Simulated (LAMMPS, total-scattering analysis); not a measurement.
# What would a diffractometer see in liquid dimethoxyethane at 400 K?

The model: classical molecular dynamics (LAMMPS): MMFF94-type bonds, angles, torsions and radii, charges as in the data file (Halgren, J. Comput. Chem. 17, 490 (1996)) in harmonic and 12-6 forms; 784 atoms; 49 dimethoxyethane placed at random, at 0.87 g/cm^3. The density is set to 0.870 g/cm³. Composition: 49 dimethoxyethane; C 25.0, O 12.5, H 62.5 atom %. Production: 21 frames 0.4 ps apart at 400 K, fixed volume (mean pressure 0.2 GPa).

S(Q) is the Faber–Ziman total, Σ ci cj fi fj (Sij − 1)/⟨f⟩² + 1. Below 4 Å⁻¹ the partials are summed on the cell's own reciprocal vectors (from 0.31 Å⁻¹) and folded with a Gaussian of σ = 0.07 Å⁻¹; above it they are transforms of g(r) out to 10.2 Å, tapered over the last 40 %. X-rays take neutral-atom form factors, neutrons coherent lengths (C 6.6472, O 5.8037, H 6.6681 fm). Hydrogen is taken as deuterium. G(r) = 4πrρ₀[g(r) − 1] carries the resolution of a Lorch-windowed transform up to 25 Å⁻¹. The patterns are simulated, not measured. Fixed charges and no polarisation: packing, hydrogen bonds, ion pairing where there are ions, and mobility carry the force field's bias.

Q: What peaks of S(Q) and neighbour shells come out?

Density 0.870 g/cm³, ρ₀ = 0.0930 Å⁻³. Mean square displacements over the run: C 17.30, O 16.11, H 22.01 Å²; the sample is a liquid.

Maxima of S(Q), Q in Å⁻¹ (height): X-ray: 1.50 (3.69), 5.66 (1.62), 9.10 (1.23), 13.97 (1.24), 18.81 (1.13), 22.80 (1.08); neutron: 1.54 (1.96), 3.27 (0.99), 7.03 (1.14), 12.83 (1.09), 18.73 (1.09).

```
Q (Å⁻¹)  X-ray  neutron
   0.60  -0.31     0.36
   0.85   0.17     0.52
   1.10   1.24     0.88
   1.35   3.01     1.56
   1.60   3.34     1.91
   1.85   1.51     1.36
   2.10   0.58     0.90
   2.35   0.32     0.71
   2.60   0.38     0.69
   2.85   0.48     0.84
   3.10   0.56     0.97
   3.35   0.58     0.97
   3.60   0.61     0.92
   3.85   0.67     0.86
   4.10   0.70     0.80
   4.35   0.77     0.78
   4.60   0.86     0.77
   4.85   1.02     0.78
   5.10   1.25     0.83
   5.35   1.49     0.91
   5.60   1.61     0.99
   5.85   1.57     1.05
   6.10   1.41     1.09
   6.35   1.19     1.11
   6.60   0.97     1.13
   6.85   0.79     1.14
   7.10   0.65     1.14
   7.35   0.58     1.13
   7.60   0.56     1.12
   7.85   0.63     1.09
   8.10   0.76     1.06
   8.35   0.93     1.03
   8.60   1.09     1.00
   8.85   1.19     0.96
   9.10   1.23     0.93
   9.35   1.20     0.92
   9.60   1.15     0.92
   9.85   1.12     0.92
  10.10   1.12     0.93
  10.35   1.14     0.93
  10.60   1.15     0.93
  10.85   1.11     0.93
  11.10   1.02     0.94
  11.35   0.90     0.96
  11.60   0.81     0.98
  11.85   0.77     1.01
  12.10   0.76     1.04
  12.35   0.78     1.07
  12.60   0.83     1.08
  12.85   0.90     1.09
  13.10   0.99     1.08
  13.35   1.08     1.07
  13.60   1.18     1.05
  13.85   1.23     1.03
```

Maxima of G(r), r in Å (Å⁻²): X-ray: 1.44 (10.26), 2.38 (2.53), 3.68 (0.14), 4.76 (1.18); neutron: 1.09 (3.91), 1.45 (0.01), 1.77 (0.10), 2.10 (0.73), 4.49 (0.52).

| pair | first peak (Å) | g there | first minimum (Å) | g there | neighbours | kind | X-ray weight (f = Z) | neutron weight |
| --- | --- | --- | --- | --- | --- | --- | --- | --- |
| C–H | 1.09 | 27.2 | 1.40 | 0.00 | 2.5 H per C, 1.0 C per H | within molecules | 0.19 | 0.32 |
| C–O | 1.43 | 32.7 | 1.82 | 0.00 | 1.0 O per C, 2.0 C per O | within molecules | 0.31 | 0.06 |
| C–C | 1.52 | 6.8 | 1.90 | 0.00 | 0.5 | within molecules | 0.23 | 0.06 |
| H–H | 1.78 | 3.7 | 2.04 | 0.32 | 1.6 | within molecules | 0.04 | 0.40 |
| O–H | 2.07 | 8.8 | 2.34 | 0.44 | 5.1 H per O, 1.0 O per H | within molecules | 0.13 | 0.14 |

Distances within molecules give the sharpest pair functions, and with hydrogen they rule the neutron S(Q) at high Q: C–H 1.09 Å, C–O 1.43 Å, C–C 1.52 Å, H–H 1.78 Å and O–H 2.07 Å (first peaks only). No H sits on O, N or F, so there are no conventional hydrogen bonds; the first peak of S(Q) reflects the packing of whole molecules.

The run (LAMMPS, dynamics of 48300 steps in all, H5C2O, 784 atoms) took 2.1 min on 1 thread of Arm Neoverse V2, shared host.

[Logs are printed without paths, hosts, clocks, repeated set-up lines and the standing remarks that a program may print on its own settings, such as how far it seeks lower states.]
